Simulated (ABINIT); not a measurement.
## LiTaO3 (R3c): changed settings of a GW run in ABINIT

Aim: change inputs of a GW run on LiTaO3 (R3c) and see what moves.

Program: ABINIT 10.8.3. Level of theory: LDA and many-body steps on it, plane waves. Results are calculated unless marked as measured.

Report form: the programs' logs are mostly left out.

### 1. The structure

Symmetry: R3c, No. 161, trigonal system. Conventional cell: a = 5.154 Å, b = 5.154 Å, c = 13.783 Å, α = 90.00°, β = 90.00°, γ = 120.00°. Li has 6 O at 2.04 to 2.31 Å nearest. Nearest to Ta lie 6 O at 1.91 to 2.07 Å. Nearest to O lie 2 Ta at 1.91 to 2.07 Å and 2 Li at 2.04 to 2.31 Å. Farther neighbours and most contacts between anions are not listed.

Coordinates:

```cif
data_structure
_symmetry_space_group_name_H-M 'R3c:H'
_symmetry_Int_Tables_number 161
_cell_length_a 5.1540
_cell_length_b 5.1540
_cell_length_c 13.7830
_cell_angle_alpha 90.000
_cell_angle_beta 90.000
_cell_angle_gamma 120.000
_cell_volume 317.08
loop_
_atom_site_label
_atom_site_type_symbol
_atom_site_symmetry_multiplicity
_atom_site_Wyckoff_symbol
_atom_site_fract_x
_atom_site_fract_y
_atom_site_fract_z
_atom_site_occupancy
Li1 Li 6 a 0.66667 0.33333 0.05253 1
Ta1 Ta 6 a 0.66667 0.33333 0.33243 1
O1 O 18 b 0.01004 0.38280 0.26353 1
```

The cell and positions come from the Crystallography Open Database and are kept as given unless a step says otherwise. Spin-orbit coupling is left out unless a step names it.

### 2. Screening, 2×2×2 mesh, 69 bands, screening to 87.1 eV

This step: ABINIT 10.8.3; RPA screening on LDA, plane waves, norm-conserving pseudopotentials.

The RPA dielectric matrix is built and inverted for each q.

run.abi

```
acell 3*1.0 Angstrom
rprim 
  2.576999999999 1.487831643701 4.594333333300
  -2.576999999999 1.487831643701 4.594333333300
  -0.000000000000 -2.975663287402 4.594333333300
ntypat 3
znucl 3 73 8
natom 10
typat 1 1 2 2 3 3 3 3 3 3
xred 
  0.280800000000 0.280800000000 0.280800000000
  0.780800000000 0.780800000000 0.780800000000
  0.000900000000 0.000900000000 0.000900000000
  0.500900000000 0.500900000000 0.500900000000
  0.119270000000 0.363700000000 0.726430000000
  0.726430000000 0.119270000000 0.363700000000
  0.363700000000 0.726430000000 0.119270000000
  0.226430000000 0.863700000000 0.619270000000
  0.863700000000 0.619270000000 0.226430000000
  0.619270000000 0.226430000000 0.863700000000
pp_dirpath "pseudos"
pseudos "Li.upf, Ta.upf, O.upf"
ecut 36
ngkpt 2 2 2
nshiftk 1
shiftk 0 0 0
kptopt 1
chksymbreak 0
istwfk *1
occopt 1
irdwfk 1
optdriver 3
nband 69
ecuteps 3.2
inclvkb 2
awtr 1
symchi 1
indata_prefix "in"
outdata_prefix "out"
tmpdata_prefix "tmp"
```

The run is started by

```bash
> OMP_NUM_THREADS=1 mpirun -n 4 abinit run.abi > log
```

Wall time 21 s (4 MPI ranks of Arm Neoverse V1, shared host); peak memory 1.5 GiB.

Numbers from this step:

```yaml
eps_infinity_with_local_fields_on_this_mesh_along_the_program_s_q_direction: 5.226
the_same_without_local_fields: 5.571
plasma_frequency: 29.78 eV
plane_waves_in_the_screening_matrix: 193
```

Local fields lower ε∞ by 6 %. On a Γ-centred mesh this coarse the value itself is usually too large, while a short band sum pulls it down.

### 3. Base

The self-energy is evaluated for the states that the input lists, and the levels follow from it, in one-shot runs by the linearised quasiparticle equation.

This step: G0W0 on LDA, plane waves, norm-conserving pseudopotentials.

Edit run.abi of step 2 so:

```diff
@@ -31,8 +31,15 @@
 irdwfk 1
-optdriver 3
+optdriver 4
 nband 69
+gwcalctyp 0
+ecutsigx 36
+symsigma 1
+nkptgw 1
+kptgw 
+  0.0000000000 0.0000000000 0.0000000000
+bdgw 
+  33 36
 ecuteps 3.2
-inclvkb 2
-awtr 1
-symchi 1
+irdscr 1
+ppmodel 1
 indata_prefix "in"
```

Elapsed: 4.4 s, on 4 MPI ranks; peak memory 0.83 GiB; 17 s of CPU time.

Numbers from this step:

```
G0W0 gap on the points computed              : 6.14 eV
starting gap on the mesh                     : 3.817 eV
k of the valence top                         : 0, 0, 0
k of the conduction bottom                   : 0, 0, 0
Z at the valence top                         : 0.78
Z at the conduction bottom                   : 0.834
least direct G0W0 gap on the computed points : 6.14 eV
```

The gap on the mesh goes from 3.82 eV to 6.14 eV, a correction of +2.32 eV.

### 4. Scissors in G

Edit run.abi of step 3 so:

```diff
@@ -44,2 +44,3 @@
 ppmodel 1
+mbpt_sciss 0.5 eV
 indata_prefix "in"
```

Run time: 4.4 s. Hardware: 4 MPI ranks; peak memory 0.83 GiB.

This step gave:

```yaml
g0w0_gap_on_the_points_computed: 6.2 eV
starting_gap_on_the_mesh: 3.817 eV
k_of_the_valence_top: 0, 0, 0
k_of_the_conduction_bottom: 0, 0, 0
z_at_the_valence_top: 0.78
z_at_the_conduction_bottom: 0.835
least_direct_g0w0_gap_on_the_computed_points: 6.2 eV
```

### 5. Fewer bands in the self-energy

Edit run.abi of step 4 so:

```diff
@@ -32,3 +32,3 @@
 optdriver 4
-nband 69
+nband 54
 gwcalctyp 0
@@ -44,3 +44,2 @@
 ppmodel 1
-mbpt_sciss 0.5 eV
 indata_prefix "in"
```

Elapsed: 4.2 s, on 4 MPI ranks; peak memory 0.82 GiB; 16 s of CPU time.

Numbers from this step:

| Quantity | Value |
| --- | --- |
| G0W0 gap on the points computed | 6.220 eV |
| starting gap on the mesh | 3.817 eV |
| k of the valence top | 0, 0, 0 |
| k of the conduction bottom | 0, 0, 0 |
| Z at the valence top | 0.783 |
| Z at the conduction bottom | 0.839 |
| least direct G0W0 gap on the computed points | 6.220 eV |

### 6. No symmetry in the self-energy

Edit run.abi of step 5 so:

```diff
@@ -32,6 +32,6 @@
 optdriver 4
-nband 54
+nband 69
 gwcalctyp 0
 ecutsigx 36
-symsigma 1
+symsigma 0
 nkptgw 1
```

Run time: 5.5 s. Hardware: 4 MPI ranks; peak memory 0.83 GiB.

This step gave:

| Quantity | Value |
| --- | --- |
| G0W0 gap on the points computed | 6.139 eV |
| starting gap on the mesh | 3.817 eV |
| k of the valence top | 0, 0, 0 |
| k of the conduction bottom | 0, 0, 0 |
| least direct G0W0 gap on the computed points | 6.139 eV |

Against G0W0 in ABINIT (2×2×2 mesh, 69 bands, screening to 87.1 eV, Godby-Needs plasmon pole), the gap moves by −0.001 eV.

### 7. Smaller part of the screening matrix

Edit run.abi of step 6 so:

```diff
@@ -35,3 +35,3 @@
 ecutsigx 36
-symsigma 0
+symsigma 1
 nkptgw 1
@@ -41,3 +41,3 @@
   33 36
-ecuteps 3.2
+ecuteps 1.6
 irdscr 1
```

It took 3.8 s on 4 MPI ranks; peak memory 0.83 GiB.

This step gave:

```yaml
g0w0_gap_on_the_points_computed: 6.574 eV
starting_gap_on_the_mesh: 3.817 eV
k_of_the_valence_top: 0, 0, 0
k_of_the_conduction_bottom: 0, 0, 0
z_at_the_valence_top: 0.807
z_at_the_conduction_bottom: 0.839
least_direct_g0w0_gap_on_the_computed_points: 6.574 eV
```

### 8. Point off the mesh

Edit run.abi of step 7 so:

```diff
@@ -38,6 +38,6 @@
 kptgw 
-  0.0000000000 0.0000000000 0.0000000000
+  0.137 0.291 0
 bdgw 
-  33 36
-ecuteps 1.6
+  34 35
+ecuteps 3.2
 irdscr 1
```

The job ended after 2.6 s (4 MPI ranks; peak memory 0.06 GiB).

The run stopped with an error after 2.6 s.

The program's words: k-point [ 1.3700E-01,  2.9100E-01,  0.0000E+00]  not in the list of k points treated in the preparatory SCF run. Change kptgw, or shiftk of previous run.

The fault put into this input: point off the mesh.

### 9. Unknown plasmon-pole model

Edit run.abi of step 8 so:

```diff
@@ -38,8 +38,8 @@
 kptgw 
-  0.137 0.291 0
+  0.0000000000 0.0000000000 0.0000000000
 bdgw 
-  34 35
+  33 36
 ecuteps 3.2
 irdscr 1
-ppmodel 1
+ppmodel 7
 indata_prefix "in"
```

The job ended after 3.1 s (4 MPI ranks; peak memory 0.83 GiB).

The run stopped with an error after 3.1 s.

The program's words: Wrong ppm%model: 7

The fault put into this input: unknown plasmon-pole model.

### 10. The runs together

Times are wall times on 4 MPI ranks of Arm Neoverse V1, shared host, good to a factor of about two. A run's time includes the screening step that it read.

| run | mesh | bands | screening cutoff (eV) | DFT gap (eV) | gap on the mesh (eV) | direct (eV) | ε∞ used | time |
| --- | --- | --- | --- | --- | --- | --- | --- | --- |
| base | 2×2×2 | 69 | 87.1 | 3.817 | 6.140 | 6.140 | 5.23 | 25 s |
| scissors in G | 2×2×2 | 69 | 87.1 | 3.817 | 6.200 | 6.200 | 5.23 | 25 s |
| fewer bands in the self-energy | 2×2×2 | 54 | 87.1 | 3.817 | 6.220 | 6.220 | 5.23 | 25 s |
| no symmetry in the self-energy | 2×2×2 | 69 | 87.1 | 3.817 | 6.139 | 6.139 | 5.23 | 26 s |
| smaller part of the screening matrix | 2×2×2 | 69 | 43.5 | 3.817 | 6.574 | 6.574 | 5.23 | 24 s |

### 11. What came out

| Quantity | Value |
| --- | --- |
| base | 6.140 eV |
| scissors in G | 6.200 eV |
| fewer bands in the self-energy | 6.220 eV |
| no symmetry in the self-energy | 6.139 eV |
| smaller part of the screening matrix | 6.574 eV |
| known limits | not at the basis limit; no spin-orbit coupling; coarse k mesh |

Scissors in G: +0.060 eV against base (keys changed: mbpt_sciss). Fewer bands in the self-energy: +0.080 eV against base (keys changed: nband). No symmetry in the self-energy: no change against base (keys changed: symsigma). Smaller part of the screening matrix: +0.434 eV against base (keys changed: ecuteps). Bands and cutoff are finite, so the gap is not at the basis limit. The miss can reach some tenths of an eV and take either sign; the mesh is an error of its own. In the G0W0 runs levels were corrected at 1 k point alone, so a gap called «on the mesh» is the least over those, and an edge elsewhere would be missed. The 2×2×2 mesh is coarse for this cell, which bears on the long-range parts of exchange and screening. The many-body steps are scalar-relativistic: spin-orbit coupling is not in them.

[Paths, hosts, dates, memory and timing lines, banners, echoed tables and standing remarks are left out of the program output.]

[Logs are printed without paths, hosts, clocks, repeated set-up lines and the standing remarks that a program may print on its own settings, such as how far it seeks lower states.]

[Runs of the session that timed out or met a known fault of the program may be left out.]

[Hosts, paths, dates, database ids (printed as entryN), source tags and the programs' standing remarks are cut or masked in the printed files.]

[G0W0 gaps are taken among the corrected bands and points alone; a level outside them can change the order at an edge.]

[Where the unnamed code stands beside ABINIT at settings called matched, ABINIT's density can come from a denser mesh and the files from another edition; pairs whose starting gaps differed by over 0.03 eV were left out, so agreement reads better than it is.]
